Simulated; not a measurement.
**Optical response of a layer of VSe2 (model structure)**

Aim: how much light one layer of VSe2 (model structure) absorbs, and at which energies. The structure is a model built here, which may or may not match a known phase.

Calculated with an electronic-structure code; DFT, PBE, plane-wave PAW, default files, scalar-relativistic, independent-particle optical response without local fields.

### Step 1. The starting structure

The cell holds 3 atoms: 2 Se and 1 V. Its edges and angles: a = 3.425 Å, b = 3.425 Å, c = 30.164 Å, α = 90.0°, β = 90.0°, γ = 120.0°. All S replaced by Se in a single layer of VS2. Vacuum lies along c. The height across the vacuum is the one that the program set for its solve, not the one typed.

### Step 2. Relaxation

The structure was built or cut out here, so it is relaxed before any spectrum is computed.

This step: DFT, PBE, plane-wave PAW, default files, scalar-relativistic, relaxation.

Input file input.yaml:

```yaml
crystal:
  lattice:
    - [3.42492852, 0.0, 0.0]
    - [-1.71246426, 2.9660751, 0.0]
    - [0.0, 0.0, 18.96166474]
  atoms:
    - { symbol: Se, position: [0.33333333, 0.66666667, 0.58390492] }
    - { symbol: Se, position: [0.33333333, 0.66666667, 0.41609508] }
    - { symbol: V, position: [0.0, 0.0, 0.5], spin: 2.0 }
  periodic: [true, true, false]
magnetization:
  spin_polarized: true
kpoints:
  mp_grid: { grid: [9, 9, 1] }
scf:
  occupations: { method: fermi_dirac, width: 0.05 }
hamiltonian:
  xc: pbe
  pseudopotentials: { kind: paw }
output:
  forces: true
  stress: true
relax:
  f_tol: 0.02
  max_steps: 50
  cell: {}
```

Command:

```sh
$ dft run input.yaml --threads 4 --pin off --max-ram 8192MiB --backend cpu --events-out ev --progress --plain --runs-dir out
```

Numbers of over 12 decimals in the logs are rounded to 6 here.

The program printed:

```text
Warning: crystal.periodic: the lattice vector that does not repeat stood 0.000° off the slab's normal, 18.962 Å along it as the deck builds it. The run solves the slab on a vector along the normal, 30.164 Å long, with every atom where it was (on the deck's vector they left 15.78 Å outside them, and the widest stretch free of ions among them is 1.59 Å). A fractional position that the run reports is one of the run's ce [...]
crystal.periodic: the lattice vector that does not repeat stood 0.000° off the slab's normal, 18.962 Å along it as the deck builds it. The run solves the slab on a vector along the normal, 30.164 Å long, with every atom where it was (on the deck's vector they left 15.78 Å outside them, and the widest stretch free of ions among them is 1.59 Å). A fractional position that the run reports is one of the run's cell, which [...]
Engine: dft, x86_64-unknown-linux-gnu
Pseudopotentials: kind: paw
Pseudopotential: Se, paw, valence charge 16, recommended cutoff 420 eV (normal), Se.paw
Pseudopotential: V, paw, valence charge 13, recommended cutoff 420 eV (normal), V.paw
Functional definition: PBE
  parameter kappa = 0.804
  parameter beta = 0.066725
  exchange = pbe_x(kappa = kappa, mu = beta*pi^2/3)
  correlation = pbe_c(beta = beta)
Crystal: 3 atoms, lattice volume = 306.423 Å³
Basis set: ecut = 420 eV, 5981 PW (Γ), exchange–correlation on 48×48×432 points (8 copies of the dense FFT grid, shifted against one another)
Bands: 29, of which v1, the nominal top of the filled ones, is band 23 counted from 1 (22 counted from 0)
Symmetry: 12 space group operations
Space group: P-6m2 (ITA 187), of the structure as read, at distance tolerance 6.7e-5 Å
Magnetic group: BNS 187.209 (UNI 1439), of the structure as read, at distance tolerance 6.7e-5 Å
k-points: 12 of 81 (time reversal used)
Non-local potential: Se, projectors of the file, l = 0: 2, l = 1: 2, l = 2: 3, l = 3: 1
Non-local potential: V, projectors of the file, l = 0: 3, l = 1: 2, l = 2: 3, l = 3: 1
PAW form: soft (Blöchl's): semilocal exchange-correlation on the pseudo side does not see the compensation charge
PAW one-centre angular grid: Se, 590 points (default); XC on 64 Gauss nodes
PAW one-centre angular grid: V, 590 points (default); XC on 64 Gauss nodes
Initial density: superposition of atomic densities (neutral atoms: chi_scale 0, normalization atom)
Starting moments: Σ|m| = 2 μB on 1 of 3 sites
Initial wavefunctions: pseudopotential atomic-orbital guess
Functional: x = pbe(κ = 0.804, μ = 0.219515), c = pbe(β = 0.066725)
SCF iter   1: F=—  HF=-13852.856234 eV  |F-HF|=—  |Δ(HF+E_count)|=         —  Δρ=1.79e-2 (↑1.79e-2 ↓9.69e-3)  dr2=1.44e0  dr2_m=2.94e-1  M=1.000 μB ∫|m|=1.862 μB  β_m=0.30  ethr=3.10e-3  ⟨swp⟩=14.3  Hψ=4353  notcnv=0
Mixer restart at iter 1: flushing history
preconditioner: auto → Resta (q_TF=auto, 1.982 Å⁻¹)  ε∞=2.0  [insulator: Δε(μ)=0.356 eV  Ē_g=8.595 eV  σ=0.050 eV  W_gap=0.94  n_scr=18 (ndim 8)  ℏωp=8.7 eV  f_vac=0.764  D(μ)=0.03/eV (n_scr^D=0)  ε∞_Penn≈2.0  vacuum switching on, ρ_ref=5.4e-3 e/Å³]
spin=Collinear: Resta preconditioning applied to the charge; magnetization (m = ρ↑ − ρ↓) channel mixes plain (no charge-response kernel on spin).
SCF iter   2: F=—  HF=-13852.350742 eV  |F-HF|=—  |Δ(HF+E_count)|=   5.05e-1  Δρ=8.53e-3 (↑7.13e-3 ↓8.53e-3)  dr2=3.92e-1  dr2_m=1.14e-1  M=1.001 μB ∫|m|=1.883 μB  β_m=0.38  ethr=3.10e-3  ⟨swp⟩=3.2  Hψ=1421  notcnv=0  defer=25
SCF iter   3: F=—  HF=-13852.499369 eV  |F-HF|=—  |Δ(HF+E_count)|=   1.49e-1  Δρ=5.43e-3 (↑4.88e-3 ↓5.43e-3)  dr2=8.32e-2  dr2_m=5.55e-2  M=1.000 μB ∫|m|=1.815 μB  β_m=0.59  ethr=8.71e-4  ⟨swp⟩=3.3  Hψ=1223  notcnv=0  defer=29
SCF iter   4: F=—  HF=-13852.661034 eV  |F-HF|=—  |Δ(HF+E_count)|=         —  Δρ=4.06e-3 (↑2.71e-3 ↓4.06e-3)  dr2=1.87e-2  dr2_m=3.16e-2  M=0.995 μB ∫|m|=1.501 μB  β_m=0.59  ethr=1.85e-4  ⟨swp⟩=3.5  Hψ=1322  notcnv=0  defer=30
SCF iter   5: F=—  HF=-13852.659529 eV  |F-HF|=—  |Δ(HF+E_count)|=   1.51e-3  Δρ=1.56e-3 (↑1.56e-3 ↓1.10e-3)  dr2=1.38e-3  dr2_m=4.70e-3  M=0.996 μB ∫|m|=1.456 μB  β_m=0.76  ethr=4.15e-5  ⟨swp⟩=3.1  Hψ=1320  notcnv=0  defer=30
SCF iter   6: F=—  HF=-13852.661364 eV  |F-HF|=—  |Δ(HF+E_count)|=   1.84e-3  Δρ=5.53e-4 (↑5.53e-4 ↓3.13e-4)  dr2=3.01e-4  dr2_m=5.08e-4  M=0.995 μB ∫|m|=1.418 μB  β_m=0.88  ethr=3.06e-6  ⟨swp⟩=3.1  Hψ=1373  notcnv=0  defer=31
SCF iter   7: F=—  HF=-13852.661379 eV  |F-HF|=—  |Δ(HF+E_count)|=   1.48e-5  Δρ=3.82e-5 (↑3.82e-5 ↓2.87e-5)  dr2=1.61e-6  dr2_m=2.72e-6  M=0.995 μB ∫|m|=1.404 μB  β_m=0.94  ethr=6.69e-7  ⟨swp⟩=2.9  Hψ=1289  notcnv=0  defer=31
SCF iter   8: F=—  HF=-13852.661379 eV  |F-HF|=—  |Δ(HF+E_count)|=   4.05e-7  Δρ=7.75e-6 (↑7.75e-6 ↓7.60e-6)  dr2=8.03e-7  dr2_m=1.62e-8  M=0.995 μB ∫|m|=1.403 μB  β_m=0.97  ethr=3.58e-9  ⟨swp⟩=3.9  Hψ=1599  notcnv=0  defer=31
SCF iter   9: F=—  HF=-13852.661379 eV  |F-HF|=—  |Δ(HF+E_count)|=   1.60e-7  Δρ=3.38e-6 (↑1.69e-6 ↓3.38e-6)  dr2=1.16e-7  dr2_m=3.35e-9  M=0.995 μB ∫|m|=1.403 μB  β_m=0.88  ethr=1.78e-9  ⟨swp⟩=3.2  Hψ=1206  notcnv=0  defer=31
SCF iter  10: F=—  HF=-13852.661379 eV  |F-HF|=—  |Δ(HF+E_count)|=   1.71e-8  Δρ=9.62e-7 (↑3.31e-7 ↓9.62e-7)  dr2=1.00e-8  dr2_m=3.85e-10  M=0.995 μB ∫|m|=1.403 μB  β_m=0.89  ethr=2.57e-10  ⟨swp⟩=3.2  Hψ=1441  notcnv=0  defer=31
SCF iter  11: F=-13852.661379 eV  HF=-13852.661379 eV  |F-HF|=1.74e-8  |Δ(HF+E_count)|=   2.52e-9  Δρ=9.88e-7 (↑6.71e-7 ↓9.88e-7)  dr2=1.91e-8  dr2_m=7.94e-11  M=0.995 μB ∫|m|=1.403 μB  ethr=2.22e-11  ⟨swp⟩=1.8  Hψ=2458  notcnv=0
SCF 1 converged in 11 iterations: F = -13852.661379 eV  dr2 = 1.91e-8
  greatest PAW one-centre occupation: 1.000 electrons in one spin orbital (limit 2), on the Se atom at site 1 (counted from 0), in its partial waves of l = 2
relax step   1: F+E_penalty+E_count = -13852.66137945 eV  Δ(F+E_penalty+E_count) = +0.000e0 eV  max|allowed force component| = 1.870e-1 eV/Å  Δτ_max = 0.0000 Å  P = -2.776 N/m  Ω = 306.423 Å³  fix = [c, alpha, beta]  reactions: c -0.000 N/m  (11 SCF iters, dr2 threshold 1.00e-7 eV, accepted)
Crystal: 3 atoms, lattice volume = 291.908 Å³
Basis set: ecut = 420 eV, 5789 PW (Γ), exchange–correlation on 48×48×432 points (8 copies of the dense FFT grid, shifted against one another)
Initial density: handed on by an earlier stage of this run
Starting moments: Σ|m| = 2 μB on 1 of 3 sites; this step starts from the density that it was given
Initial wavefunctions: those handed on with the density
iter 1 solved again at ethr=3.47e-5 eV; its pass at ethr=3.10e-3 eV (dr2=1.56e-2 eV) is discarded
[...]
SCF iter   4: F=—  HF=-13852.699711 eV  |F-HF|=—  |Δ(HF+E_count)|=   2.18e-5  Δρ=3.25e-5 (↑3.25e-5 ↓1.79e-5)  dr2=8.37e-6  dr2_m=3.82e-7  M=0.984 μB ∫|m|=1.282 μB  β_m=0.67  ethr=7.39e-8  ⟨swp⟩=3.0  Hψ=1167  notcnv=0
SCF iter   5: F=—  HF=-13852.699714 eV  |F-HF|=—  |Δ(HF+E_count)|=   3.36e-6  Δρ=7.70e-6 (↑7.70e-6 ↓7.67e-6)  dr2=5.09e-7  dr2_m=4.96e-8  M=0.984 μB ∫|m|=1.282 μB  β_m=0.62  ethr=1.86e-8  ⟨swp⟩=3.7  Hψ=1452  notcnv=0
SCF iter   6: F=—  HF=-13852.699714 eV  |F-HF|=—  |Δ(HF+E_count)|=   1.42e-7  Δρ=3.45e-6 (↑2.95e-6 ↓3.45e-6)  dr2=1.01e-7  dr2_m=9.16e-9  M=0.984 μB ∫|m|=1.282 μB  β_m=0.69  ethr=1.13e-9  ⟨swp⟩=2.8  Hψ=1337  notcnv=0
SCF iter   7: F=-13852.699714 eV  HF=-13852.699714 eV  |F-HF|=5.69e-8  |Δ(HF+E_count)|=   7.01e-8  Δρ=1.93e-6 (↑1.83e-6 ↓1.93e-6)  dr2=6.85e-8  dr2_m=6.42e-10  M=0.984 μB ∫|m|=1.282 μB  ethr=2.25e-10  ⟨swp⟩=3.2  Hψ=2557  notcnv=0
SCF 3 converged in 7 iterations: F = -13852.699714 eV  dr2 = 6.85e-8
relax step   3: F+E_penalty+E_count = -13852.69971382 eV  Δ(F+E_penalty+E_count) = +4.056e-3 eV  max|allowed force component| = 2.899e-1 eV/Å  Δτ_max = 0.0311 Å  P = +0.395 N/m  Ω = 291.485 Å³  energy of the carried Pulay correction = +4.478e-4 eV  fix = [c, alpha, beta]  (7 SCF iters, dr2 threshold 3.00e-7 eV, rejected (line search))
[...]
relax step   4: F+E_penalty+E_count = -13852.70559593 eV  Δ(F+E_penalty+E_count) = -1.826e-3 eV  max|allowed force component| = 4.130e-3 eV/Å  Δτ_max = 0.0101 Å  P = -0.003 N/m  Ω = 291.324 Å³  energy of the carried Pulay correction = +4.528e-4 eV  fix = [c, alpha, beta]  reactions: c -0.000 N/m  (11 SCF iters, accepted)
Initial wavefunctions: pseudopotential atomic-orbital guess (no wavefunctions were taken with the density)
iter 1 solved again at ethr=1.52e-7 eV; its pass at ethr=3.10e-3 eV (dr2=6.84e-5 eV) is discarded
SCF iter   1: F=—  HF=-13852.705128 eV  |F-HF|=—  |Δ(HF+E_count)|=         —  Δρ=1.41e-5 (↑1.40e-5 ↓1.41e-5)  dr2=9.22e-7  dr2_m=2.80e-8  M=0.987 μB ∫|m|=1.306 μB  β_m=0.65  ethr=1.52e-7  ⟨swp⟩=6.2  Hψ=7120  notcnv=0
preconditioner: auto → Resta (q_TF=auto, 1.998 Å⁻¹)  ε∞=2.2  [insulator: Δε(μ)=0.230 eV  Ē_g=8.214 eV  σ=0.050 eV  W_gap=0.81  n_scr=18 (ndim 8)  ℏωp=9.0 eV  f_vac=0.769  D(μ)=0.24/eV (n_scr^D=2)  ε∞_Penn≈2.2  vacuum switching on, ρ_ref=4.9e-3 e/Å³]
spin=Collinear: Resta preconditioning applied to the charge; magnetization (m = ρ↑ − ρ↓) channel mixes plain (no charge-response kernel on spin).
SCF iter   2: F=—  HF=-13852.705121 eV  |F-HF|=—  |Δ(HF+E_count)|=   6.13e-6  Δρ=5.43e-6 (↑4.90e-6 ↓5.43e-6)  dr2=1.13e-7  dr2_m=1.85e-9  M=0.987 μB ∫|m|=1.306 μB  β_m=0.50  ethr=2.05e-9  ⟨swp⟩=3.3  Hψ=1424  notcnv=0
SCF iter   3: F=—  HF=-13852.705122 eV  |F-HF|=—  |Δ(HF+E_count)|=   2.13e-7  Δρ=2.77e-6 (↑2.54e-6 ↓2.77e-6)  dr2=1.55e-8  dr2_m=7.34e-10  M=0.987 μB ∫|m|=1.306 μB  β_m=0.62  ethr=2.50e-10  ⟨swp⟩=3.6  Hψ=1678  notcnv=0
SCF iter   4: F=—  HF=-13852.705122 eV  |F-HF|=—  |Δ(HF+E_count)|=   1.52e-7  Δρ=1.53e-6 (↑1.53e-6 ↓1.23e-6)  dr2=2.38e-8  dr2_m=3.59e-10  M=0.987 μB ∫|m|=1.306 μB  β_m=0.81  ethr=3.45e-11  ⟨swp⟩=2.8  Hψ=1370  notcnv=0
SCF iter   5: F=—  HF=-13852.705122 eV  |F-HF|=—  |Δ(HF+E_count)|=   1.08e-7  Δρ=1.75e-6 (↑1.75e-6 ↓8.36e-7)  dr2=1.43e-8  dr2_m=6.74e-10  M=0.987 μB ∫|m|=1.306 μB  β_m=0.62  ethr=3.45e-11  ⟨swp⟩=3.6  Hψ=1514  notcnv=0
SCF iter   6: F=—  HF=-13852.705122 eV  |F-HF|=—  |Δ(HF+E_count)|=   5.94e-9  Δρ=2.58e-7 (↑2.58e-7 ↓1.20e-7)  dr2=1.36e-10  dr2_m=3.65e-11  M=0.987 μB ∫|m|=1.306 μB  β_m=0.78  ethr=3.18e-11  ⟨swp⟩=3.0  Hψ=1390  notcnv=0
SCF iter   7: F=—  HF=-13852.705122 eV  |F-HF|=—  |Δ(HF+E_count)|=  3.33e-10  Δρ=1.23e-7 (↑1.23e-7 ↓2.93e-8)  dr2=4.08e-11  dr2_m=8.85e-12  M=0.987 μB ∫|m|=1.306 μB  β_m=0.76  ethr=1.00e-12  ⟨swp⟩=4.1  Hψ=1520  notcnv=0
SCF iter   8: F=—  HF=-13852.705122 eV  |F-HF|=—  |Δ(HF+E_count)|=  8.91e-11  Δρ=1.26e-8 (↑1.26e-8 ↓1.20e-8)  dr2=1.86e-12  dr2_m=3.64e-14  M=0.987 μB ∫|m|=1.306 μB  β_m=0.69  ethr=1.00e-12  ⟨swp⟩=2.1  Hψ=863  notcnv=0
SCF iter   9: F=—  HF=-13852.705122 eV  |F-HF|=—  |Δ(HF+E_count)|=  9.28e-11  Δρ=7.56e-9 (↑7.56e-9 ↓7.51e-9)  dr2=9.42e-13  dr2_m=1.44e-14  M=0.987 μB ∫|m|=1.306 μB  β_m=0.84  ethr=1.00e-12  ⟨swp⟩=1.6  Hψ=755  notcnv=0
SCF iter  10: F=-13852.705122 eV  HF=-13852.705122 eV  |F-HF|=9.09e-11  |Δ(HF+E_count)|=  4.55e-11  Δρ=9.04e-9 (↑9.04e-9 ↓6.37e-9)  dr2=1.26e-12  dr2_m=5.66e-15  M=0.987 μB ∫|m|=1.306 μB  ethr=1.00e-12  ⟨swp⟩=6.5  Hψ=3213  notcnv=0
SCF 5 converged in 10 iterations: F = -13852.705122 eV  dr2 = 1.26e-12
  greatest PAW one-centre occupation: 1.000 electrons in one spin orbital (limit 2), on the Se atom at site 0 (counted from 0), in its partial waves of l = 2
relax step   5: F+E_penalty+E_count = -13852.70512188 eV  Δ(F+E_penalty+E_count) = +4.741e-4 eV  max|allowed force component| = 3.904e-3 eV/Å  Δτ_max = 0.0000 Å  P = -0.001 N/m  Ω = 291.324 Å³  fix = [c, alpha, beta]  reactions: c -0.000 N/m  stress off target by 1.35e-3 N/m on what of the cell is left free  SCF on the basis re-selected at this cell (its energy is not comparable with the rows above)  (10 SCF iters)
basis re-selected at this cell: Δ(F+E_penalty+E_count) = +4.741e-4 eV, ΔP = +0.002 N/m vs the last step (what re-selecting the basis moved, of the pressure what is left beyond the Pulay correction that the steps carried, after the strain that the cell walked since its last selection, with what the two solves' SCF thresholds leave and, on support functions, any second-order correction that the steps lacked; it is no m [...]
SCF converged after 10 iterations
Magnetization: 0.9873 μB (22.9937 up, 22.0063 down)
Absolute magnetization: 1.2993 μB (∫|ρ↑−ρ↓|, with the PAW one-centre terms)
Spin contamination: 0.0322 ħ² per cell (⟨S²⟩ above its minimum at these occupations)
Per-site moments (μB) at R_I (Å): [(-0.054977, 1.033083), (-0.054977, 1.033083), (0.915567, 1.033083)]
Free energy (F): -13852.705122 eV
Harris-Foulkes:  -13852.705122 eV  (|F-HF|=9.09e-11)
Internal energy: -13852.702544 eV  (E = F + TS)
E sigma→0 (E₀):  -13852.703833 eV
Entropy (-TS):   -0.002578 eV (-0.859 meV/atom)
Fermi energy:    -5.445185 eV
--- Per-component energies (eV) ---
  E_band       = -1629.208088
  E_kinetic    = 572.808575
  E_local      = -117577.895583  (includes V_loc(G=0)·N_el)
  E_nonlocal   = -1236.690282
  E_hartree    = 58367.151581
  E_xc         = -338.924064
  E_vxc        = -361.742528  (∫ρ·V_xc dr)
  E_paw        = -4935.437197  (= ΣΔE_a)
  E_vpaw       = 240.009597  (= ΣTr[D̂ρ^β])
  E_aug_tail   = -0.000906  (compensation charges beyond the density's cutoff)
  E_ewald      = 51296.285332
  E_smearing   = -0.002578  (= −TS)
  E_closure    = -0.000000  (closes the sum)
  Σ components = -13852.705122   (vs F -13852.705122, Δ=0.00e0)
--- Forces (eV/Å), atoms counted from 1 ---
  atom   1  Se    -0.00000000    -0.00000000    -0.00390380
  atom   2  Se    -0.00000000    -0.00000000     0.00390380
  atom   3  V      0.00000000     0.00000000    -0.00000000
  max |Σ_I F_I| component: 2.31e-17 eV/Å
--- 2D stress c σ (N/m, compression-positive) ---
       -0.001349       0.000000      -0.000000
        0.000000      -0.001349      -0.000000
       -0.000000      -0.000000      -0.000000
  P = ½ c Tr σ = -0.0013 N/m
--- Relaxed structure (4 steps of the walk, 3 accepted, 1 SCFs on fresh bases) ---
  F+E_penalty+E_count = -13852.70512188 eV   max|allowed force component| = 3.904e-3 eV/Å   (the final SCF, on the basis selected at the relaxed cell)
  cell:  # Å, volume = 291.3237 Å³
    - [3.339480, 0.0, 0]
    - [-1.669740, 2.892074, 0]
    - [0, 0, 30.163908]
  atoms:
    - { symbol: Se, position: [0.333333, 0.666667, 0.367301] }
    - { symbol: Se, position: [0.333333, 0.666667, 0.261320] }
    - { symbol: V, position: [3.700743442989877e-17, 3.2895496857430816e-17, 0.314310] }
```

Wall time 19 s (4 threads of Intel Xeon Platinum 8488C (Sapphire Rapids), shared host); peak memory 0.76 GiB.

With the open boundary the program solves in a cell lengthened to 30.2 Å along the normal; volumes below are of that cell.

The steps of the relaxation:

```csv
step,energy less that of the first step (eV),largest force component (eV/Å),volume (Å³)
1,0.0000,0.1870,306.42
2,-0.0424,0.1540,291.91
3,-0.0383,0.2899,291.49
4,-0.0442,0.0041,291.32
5*,-0.0437,0.0039,291.32
```

Relaxation steps marked * repeat the geometry before them on a plane-wave basis chosen anew for their cell, so energy and pressure can jump there. Relaxation step 3 was tried and not accepted.

The run keeps the 12 symmetry operations that it works with, so distortions that break them were not tested.

```csv
cell as run,before,after,change
a (Å),3.425,3.339,-2.5 %
b (Å),3.425,3.339,-2.5 %
```

Final coordinates:

```cif
data_structure
_symmetry_space_group_name_H-M 'P 1'
_symmetry_Int_Tables_number 1
_cell_length_a 3.3395
_cell_length_b 3.3395
_cell_length_c 30.1639
_cell_angle_alpha 90.000
_cell_angle_beta 90.000
_cell_angle_gamma 120.000
_cell_volume 291.32
loop_
_atom_site_label
_atom_site_type_symbol
_atom_site_fract_x
_atom_site_fract_y
_atom_site_fract_z
_atom_site_occupancy
Se1 Se 0.33333 0.66667 0.36730 1
Se2 Se 0.33333 0.66667 0.26132 1
V3 V 0.00000 0.00000 0.31431 1
```

The relaxation ends with a largest force component of 0.0039 eV/Å.

[end of part 1 of 2]

[Logs are printed without paths, hosts, clocks, repeated set-up lines and the standing remarks that a program may print on its own settings, such as how far it seeks lower states.]

[Hosts, paths, dates, database ids (printed as entryN), source tags and the programs' standing remarks are cut or masked in the printed files.]
